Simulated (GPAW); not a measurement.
Planning a run of GPAW 26.7.0 on ZnSe (Stilleite). The input:

```python
import json
import numpy as np
from gpaw.mpi import world
from gpaw import GPAW

calc = GPAW('gs.gpw').fixed_density(kpts={'size': (8, 8, 8), 'gamma': True},
    nbands=60,
    convergence={'bands': 52},
    txt='nscf.txt')
calc.write('full.gpw', mode='all')
res = {}
kpts = calc.get_ibz_k_points()
res['kpts'] = kpts
res['eigenvalues'] = [calc.get_eigenvalues(kpt=k) for k in range(len(kpts))]
res['n_electrons'] = calc.get_number_of_electrons()

if world.rank == 0:
    with open('result.json', 'w') as f:
        json.dump(res, f, default=lambda x: x.tolist())
```

```sh
mpirun -n 8 gpaw python run.py
```

The stored states that it reads are on a 8×8×8 mesh. It takes space group F-43m (No. 216, cubic). Conventional cell: a = 5.668 Å, b = 5.668 Å, c = 5.668 Å, α = 90.00°, β = 90.00°, γ = 90.00°. Zn has 4 Se at 2.45 Å nearest. Se has 4 Zn at 2.45 Å nearest. Farther neighbours and most contacts between anions are not listed.

**Question.** Estimate wall time and host memory on 8 MPI ranks of AMD EPYC (Zen 3), shared host.

It took 33 s; on shared hardware allow 16 s to 66 s. Peak host memory was 1.4 GiB.

[Paths, hosts, dates, memory and timing lines, banners, echoed tables and standing remarks are left out of the program output.]

[Logs are printed without paths, hosts, clocks, repeated set-up lines and the standing remarks that a program may print on its own settings, such as how far it seeks lower states.]

[Runs of the session that timed out or met a known fault of the program may be left out.]

[Hosts, paths, dates, database ids (printed as entryN), source tags and the programs' standing remarks are cut or masked in the printed files.]
